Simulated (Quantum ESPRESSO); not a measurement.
# Moments of EuSi3Rh from a parallel start, part 2 of 2

Aim: the moments that EuSi3Rh holds when they start parallel.

Quantum ESPRESSO 7.5; revPBE; plane waves with SSSP 1.3 efficiency PBE potentials, no spin-orbit coupling.

So far. Step 5 (Ranking): An order is kept where moments of 0.15 μB or more survive with the typed signs; meshes match where a doubled cell samples the same k points as the first cell.

## Step 6: The lowest state again, with its states saved

Input file pw.in:

```
&CONTROL
  calculation = 'scf'
  prefix = 'pwscf'
  outdir = './tmp'
  pseudo_dir = './pseudo'
  disk_io = 'low'
/
&SYSTEM
  ibrav = 0
  celldm(1) = 8
  nat = 5
  ntyp = 3
  ecutwfc = 45
  ecutrho = 300
  nbnd = 40
  input_dft = 'revpbe'
  occupations = 'smearing'
  smearing = 'fd'
  degauss = 0.02204959
  nspin = 2
  starting_magnetization(1) = 0.4118
  starting_magnetization(2) = 0
  starting_magnetization(3) = 0
/
&ELECTRONS
  conv_thr = 1d-08
  electron_maxstep = 150
  mixing_beta = 0.3
/
ATOMIC_SPECIES
Eu    151.9640 Eu.paw.z_17.atompaw.wentzcovitch.v1.2.upf
Si     28.0850 Si.pbe-n-rrkjus_psl.1.0.0.UPF
Rh    102.9055 Rh_ONCV_PBE-1.0.oncvpsp.upf
CELL_PARAMETERS alat
  -0.4973316940480    0.4973316940480    1.1674913521800
   0.4973316940480   -0.4973316940480    1.1674913521800
   0.4973316940480    0.4973316940480   -1.1674913521800
ATOMIC_POSITIONS crystal
Eu      0.0025952200    0.0025952200    0.0000000000
Si      0.4140647300    0.4140647300    0.0000000000
Si      0.2633481500    0.7633481500    0.5000000000
Si      0.7633481500    0.2633481500    0.5000000000
Rh      0.6546447500    0.6546447500    0.0000000000
K_POINTS automatic
10 10 10 0 0 0
```

Launch:

```console
$ OMP_NUM_THREADS=1 mpirun -n 4 pw.x -nk 4 -in pw.in > pw.out
```

The program printed:

```text
     [... lines left out ...]
Program PWSCF v.7.5 starts
     [... lines left out ...]
     number of atoms/cell      =            5
     [... lines left out ...]
     number of electrons       =        46.00
     number of Kohn-Sham states=           40
     kinetic-energy cutoff     =      45.0000  Ry
     charge density cutoff     =     300.0000  Ry
     scf convergence threshold =      1.0E-08
     [... lines left out ...]
      8 Sym. Ops. (no inversion) found
     [... lines left out ...]
     number of k points=   102  Fermi-Dirac smearing, width (Ry)=  0.0220
     [... lines left out ...]
     iteration # 15     ecut=    45.00 Ry     beta= 0.30
     [... lines left out ...]
     Magnetic moment per site  (integrated on atomic sphere of radius R)
     atom   1 (R=0.302)  charge= 14.8352  magn=  6.4862
     atom   2 (R=0.230)  charge=  1.8132  magn= -0.0131
     atom   3 (R=0.230)  charge=  1.7939  magn= -0.0160
     atom   4 (R=0.230)  charge=  1.7939  magn= -0.0160
     atom   5 (R=0.230)  charge= 14.3042  magn= -0.0184
     [... lines left out ...]
     the Fermi energy is    13.3021 ev
!    total energy              =    -894.67256659 Ry
     estimated scf accuracy    <          9.4E-10 Ry
     smearing contrib. (-TS)   =      -0.06864603 Ry
     [... lines left out ...]
     total magnetization       =     6.55 Bohr mag/cell
     absolute magnetization    =     6.74 Bohr mag/cell
     convergence has been achieved in  15 iterations
```

Run time: 1.8 min. Hardware: 4 MPI ranks of AMD EPYC 9R45, shared host; peak memory 1.3 GiB; 7.2 min of CPU time.

Numbers from this step:

```yaml
smearing_term_ts: 0.9340 eV
magnetization: 6.549 μB
absolute_magnetization: 6.745 μB
final_state: ferromagnetic
largest_moment: 6.486 μB
```

## Step 7: Another way to count moments

projwfc.x projects the saved states on orthogonalised atomic orbitals of the pseudopotential files.

The program printed:

```text
[banner, memory and clock lines left out]
Program PROJWFC v.7.5 starts

     [... lines left out ...]
     file Eu.paw.z_17.atompaw.wentzcovitch.v1.2.upf: wavefunction(s)  6S 0P 5D 0D 4F 0F renormalized

     IMPORTANT: XC functional enforced from input :
     Exchange-correlation= REVPBE
                           (   1   4   4   4   0   0   0)
     Any further DFT definition will be discarded
     Please, verify this is what you really want

     G-vector sticks info

     Gaussian broadening (read from input): ngauss,degauss=   0    0.010000

     Calling projwave ....

  Problem Sizes
  natomwfc =           54
  nbnd     =           40
  nkstot   =          204
  npwx     =         3035
  nkb      =          104

     Atomic states used for projection
     (read from pseudopotential files):

     state #   1: atom   1 (Eu ), wfc  1 (l=0 m= 1)
     state #   2: atom   1 (Eu ), wfc  2 (l=0 m= 1)
     state #   3: atom   1 (Eu ), wfc  3 (l=1 m= 1)
     state #   4: atom   1 (Eu ), wfc  3 (l=1 m= 2)
     state #   5: atom   1 (Eu ), wfc  3 (l=1 m= 3)
     state #   6: atom   1 (Eu ), wfc  4 (l=1 m= 1)
     state #   7: atom   1 (Eu ), wfc  4 (l=1 m= 2)
     state #   8: atom   1 (Eu ), wfc  4 (l=1 m= 3)
     state #   9: atom   1 (Eu ), wfc  5 (l=2 m= 1)
     state #  10: atom   1 (Eu ), wfc  5 (l=2 m= 2)
     state #  11: atom   1 (Eu ), wfc  5 (l=2 m= 3)
     state #  12: atom   1 (Eu ), wfc  5 (l=2 m= 4)
     state #  13: atom   1 (Eu ), wfc  5 (l=2 m= 5)
     state #  14: atom   1 (Eu ), wfc  6 (l=2 m= 1)
[...]
state #  21: atom   1 (Eu ), wfc  7 (l=3 m= 3)
     state #  22: atom   1 (Eu ), wfc  7 (l=3 m= 4)
     state #  23: atom   1 (Eu ), wfc  7 (l=3 m= 5)
     state #  24: atom   1 (Eu ), wfc  7 (l=3 m= 6)
     state #  25: atom   1 (Eu ), wfc  7 (l=3 m= 7)
     state #  26: atom   1 (Eu ), wfc  8 (l=3 m= 1)
     state #  27: atom   1 (Eu ), wfc  8 (l=3 m= 2)
     state #  28: atom   1 (Eu ), wfc  8 (l=3 m= 3)
     state #  29: atom   1 (Eu ), wfc  8 (l=3 m= 4)
     state #  30: atom   1 (Eu ), wfc  8 (l=3 m= 5)
     state #  31: atom   1 (Eu ), wfc  8 (l=3 m= 6)
     state #  32: atom   1 (Eu ), wfc  8 (l=3 m= 7)
     state #  33: atom   2 (Si ), wfc  1 (l=0 m= 1)
     state #  34: atom   2 (Si ), wfc  2 (l=1 m= 1)
     state #  35: atom   2 (Si ), wfc  2 (l=1 m= 2)
     state #  36: atom   2 (Si ), wfc  2 (l=1 m= 3)
     state #  37: atom   3 (Si ), wfc  1 (l=0 m= 1)
     state #  38: atom   3 (Si ), wfc  2 (l=1 m= 1)
     state #  39: atom   3 (Si ), wfc  2 (l=1 m= 2)
     state #  40: atom   3 (Si ), wfc  2 (l=1 m= 3)
     state #  41: atom   4 (Si ), wfc  1 (l=0 m= 1)
     state #  42: atom   4 (Si ), wfc  2 (l=1 m= 1)
     state #  43: atom   4 (Si ), wfc  2 (l=1 m= 2)
     state #  44: atom   4 (Si ), wfc  2 (l=1 m= 3)
     state #  45: atom   5 (Rh ), wfc  1 (l=0 m= 1)
     state #  46: atom   5 (Rh ), wfc  2 (l=1 m= 1)
     state #  47: atom   5 (Rh ), wfc  2 (l=1 m= 2)
     state #  48: atom   5 (Rh ), wfc  2 (l=1 m= 3)
     state #  49: atom   5 (Rh ), wfc  3 (l=0 m= 1)
     state #  50: atom   5 (Rh ), wfc  4 (l=2 m= 1)
     state #  51: atom   5 (Rh ), wfc  4 (l=2 m= 2)
     state #  52: atom   5 (Rh ), wfc  4 (l=2 m= 3)
     state #  53: atom   5 (Rh ), wfc  4 (l=2 m= 4)
     state #  54: atom   5 (Rh ), wfc  4 (l=2 m= 5)

 [... projections of the bands left out ...]

Lowdin Charges:

     Atom #   1: total charge =  17.4091, s =  2.3352, p =  6.0477, d =  2.1622, f =  6.8641
                 spin up      =  12.0302, s =  1.1743,
                 spin up      =  12.0302, p =  3.0325, pz=  1.0204, px=  1.0061, py=  1.0061,
                 spin up      =  12.0302, d =  1.1826, dz2=  0.2300, dxz=  0.2424, dyz=  0.2424, dx2-y2=  0.1917, dxy=  0.2761,
                 spin up      =  12.0302, f =  6.6408, fz3=  0.9519, fxz2=  0.9431, fyz2=  0.9431, fzx2-zy2=  0.9456, fxyz=  0.9521, fx3-3xy2=  0.9525, f3yx2-y3=  0.9525,
                 spin down    =   5.3789, s =  1.1609,
                 spin down    =   5.3789, p =  3.0152, pz=  1.0145, px=  1.0003, py=  1.0003,
                 spin down    =   5.3789, d =  0.9796, dz2=  0.1819, dxz=  0.1991, dyz=  0.1991, dx2-y2=  0.1614, dxy=  0.2381,
                 spin down    =   5.3789, f =  0.2233, fz3=  0.0382, fxz2=  0.0267, fyz2=  0.0267, fzx2-zy2=  0.0253, fxyz=  0.0403, fx3-3xy2=  0.0331, f3yx2-y3=  0.0331,
                 polarization =   6.6512, s =  0.0134, p =  0.0173, d =  0.2030, f =  6.4175
     Atom #   2: total charge =   3.9996, s =  1.2450, p =  2.7546, d =  0.0000, f =  0.0000
                 spin up      =   1.9852, s =  0.6180,
                 spin up      =   1.9852, p =  1.3672, pz=  0.4933, px=  0.4370, py=  0.4370,
                 spin up      =   1.9852, d =  0.0000, dz2=  0.0000, dxz=  0.0000, dyz=  0.0000, dx2-y2=  0.0000, dxy=  0.0000,
                 spin up      =   1.9852, f =  0.0000, fz3=  0.0000, fxz2=  0.0000, fyz2=  0.0000, fzx2-zy2=  0.0000, fxyz=  0.0000, fx3-3xy2=  0.0000, f3yx2-y3=  0.0000,
                 spin down    =   2.0144, s =  0.6270,
                 spin down    =   2.0144, p =  1.3874, pz=  0.5018, px=  0.4428, py=  0.4428,
                 spin down    =   2.0144, d =  0.0000, dz2=  0.0000, dxz=  0.0000, dyz=  0.0000, dx2-y2=  0.0000, dxy=  0.0000,
                 spin down    =   2.0144, f =  0.0000, fz3=  0.0000, fxz2=  0.0000, fyz2=  0.0000, fzx2-zy2=  0.0000, fxyz=  0.0000, fx3-3xy2=  0.0000, f3yx2-y3=  0.0000,
                 polarization =  -0.0292, s = -0.0090, p = -0.0202, d =  0.0000, f =  0.0000
     Atom #   3: total charge =   3.9549, s =  1.2860, p =  2.6688, d =  0.0000, f =  0.0000
                 spin up      =   1.9623, s =  0.6373,
                 spin up      =   1.9623, p =  1.3250, pz=  0.4889, px=  0.3800, py=  0.4561,
                 spin up      =   1.9623, d =  0.0000, dz2=  0.0000, dxz=  0.0000, dyz=  0.0000, dx2-y2=  0.0000, dxy=  0.0000,
                 spin up      =   1.9623, f =  0.0000, fz3=  0.0000, fxz2=  0.0000, fyz2=  0.0000, fzx2-zy2=  0.0000, fxyz=  0.0000, fx3-3xy2=  0.0000, f3yx2-y3=  0.0000,
                 spin down    =   1.9925, s =  0.6487,
                 spin down    =   1.9925, p =  1.3438, pz=  0.5002, px=  0.3832, py=  0.4604,
                 spin down    =   1.9925, d =  0.0000, dz2=  0.0000, dxz=  0.0000, dyz=  0.0000, dx2-y2=  0.0000, dxy=  0.0000,
                 spin down    =   1.9925, f =  0.0000, fz3=  0.0000, fxz2=  0.0000, fyz2=  0.0000, fzx2-zy2=  0.0000, fxyz=  0.0000, fx3-3xy2=  0.0000, f3yx2-y3=  0.0000,
                 polarization =  -0.0302, s = -0.0114, p = -0.0188, d =  0.0000, f =  0.0000
     Atom #   4: total charge =   3.9549, s =  1.2860, p =  2.6688, d =  0.0000, f =  0.0000
                 spin up      =   1.9623, s =  0.6373,
                 spin up      =   1.9623, p =  1.3250, pz=  0.4889, px=  0.4561, py=  0.3800,
                 spin up      =   1.9623, d =  0.0000, dz2=  0.0000, dxz=  0.0000, dyz=  0.0000, dx2-y2=  0.0000, dxy=  0.0000,
                 spin up      =   1.9623, f =  0.0000, fz3=  0.0000, fxz2=  0.0000, fyz2=  0.0000, fzx2-zy2=  0.0000, fxyz=  0.0000, fx3-3xy2=  0.0000, f3yx2-y3=  0.0000,
                 spin down    =   1.9925, s =  0.6487,
                 spin down    =   1.9925, p =  1.3438, pz=  0.5002, px=  0.4604, py=  0.3832,
                 spin down    =   1.9925, d =  0.0000, dz2=  0.0000, dxz=  0.0000, dyz=  0.0000, dx2-y2=  0.0000, dxy=  0.0000,
                 spin down    =   1.9925, f =  0.0000, fz3=  0.0000, fxz2=  0.0000, fyz2=  0.0000, fzx2-zy2=  0.0000, fxyz=  0.0000, fx3-3xy2=  0.0000, f3yx2-y3=  0.0000,
                 polarization =  -0.0302, s = -0.0114, p = -0.0188, d =  0.0000, f =  0.0000
     Atom #   5: total charge =  16.3761, s =  2.4676, p =  5.8438, d =  8.0647, f =  0.0000
                 spin up      =   8.1788, s =  1.2322,
                 spin up      =   8.1788, p =  2.9219, pz=  0.9739, px=  0.9740, py=  0.9740,
                 spin up      =   8.1788, d =  4.0247, dz2=  0.7972, dxz=  0.8133, dyz=  0.8133, dx2-y2=  0.7717, dxy=  0.8291,
                 spin up      =   8.1788, f =  0.0000, fz3=  0.0000, fxz2=  0.0000, fyz2=  0.0000, fzx2-zy2=  0.0000, fxyz=  0.0000, fx3-3xy2=  0.0000, f3yx2-y3=  0.0000,
                 spin down    =   8.1973, s =  1.2354,
                 spin down    =   8.1973, p =  2.9219, pz=  0.9740, px=  0.9739, py=  0.9739,
                 spin down    =   8.1973, d =  4.0400, dz2=  0.8014, dxz=  0.8170, dyz=  0.8170, dx2-y2=  0.7681, dxy=  0.8365,
                 spin down    =   8.1973, f =  0.0000, fz3=  0.0000, fxz2=  0.0000, fyz2=  0.0000, fzx2-zy2=  0.0000, fxyz=  0.0000, fx3-3xy2=  0.0000, f3yx2-y3=  0.0000,
                 polarization =  -0.0185, s = -0.0032, p =  0.0001, d = -0.0154, f =  0.0000
     Spilling Parameter:   0.0066
```

Wall time 3.9 s (4 MPI ranks); peak memory 0.37 GiB.

| atom | moment in the sphere (μB) | Löwdin moment (μB) | Löwdin charge (e) |
| --- | --- | --- | --- |
| Eu1 | 6.486 | 6.651 | 17.409 |
| Si2 | -0.013 | -0.029 | 4.000 |
| Si3 | -0.016 | -0.030 | 3.955 |
| Si4 | -0.016 | -0.030 | 3.955 |
| Rh5 | -0.018 | -0.018 | 16.376 |

## Step 8: What came out

| Property | Result |
| --- | --- |
| state found | ferromagnetic (from ferro +) |
| largest site moment | 6.49 μB |
| state without moments | 4862 meV a seeded atom higher |

What this shows: The largest moment reads 6.49 μB in the sphere and 6.65 μB by Löwdin projection; a site moment hangs on how space is shared out. No opposed start was run, so this says nothing of the order that the crystal takes. The 4f shell is half filled, so the spin-only picture is fair. Without a U the 4f states are treated as itinerant, which they seldom are. The pseudopotentials were made with another functional, an inconsistency that can move energies. Energies are free energies at an electronic temperature of 3480 K, which lowers moments and differences where the moments are itinerant. The cutoff lies under the 60 Ry that these files are usually run at.

[Logs and program files are shortened in this print: banners, set-up blocks, solver, clock and traceback lines can be left out without a mark of their own.]

[Logs are printed without paths, hosts, clocks, repeated set-up lines and the standing remarks that a program may print on its own settings, such as how far it seeks lower states.]

[Hosts, paths, dates, database ids (printed as entryN), source tags and the programs' standing remarks are cut or masked in the printed files.]

[Where a cell is said to come from a database of computed structures, the database is the Materials Project.]
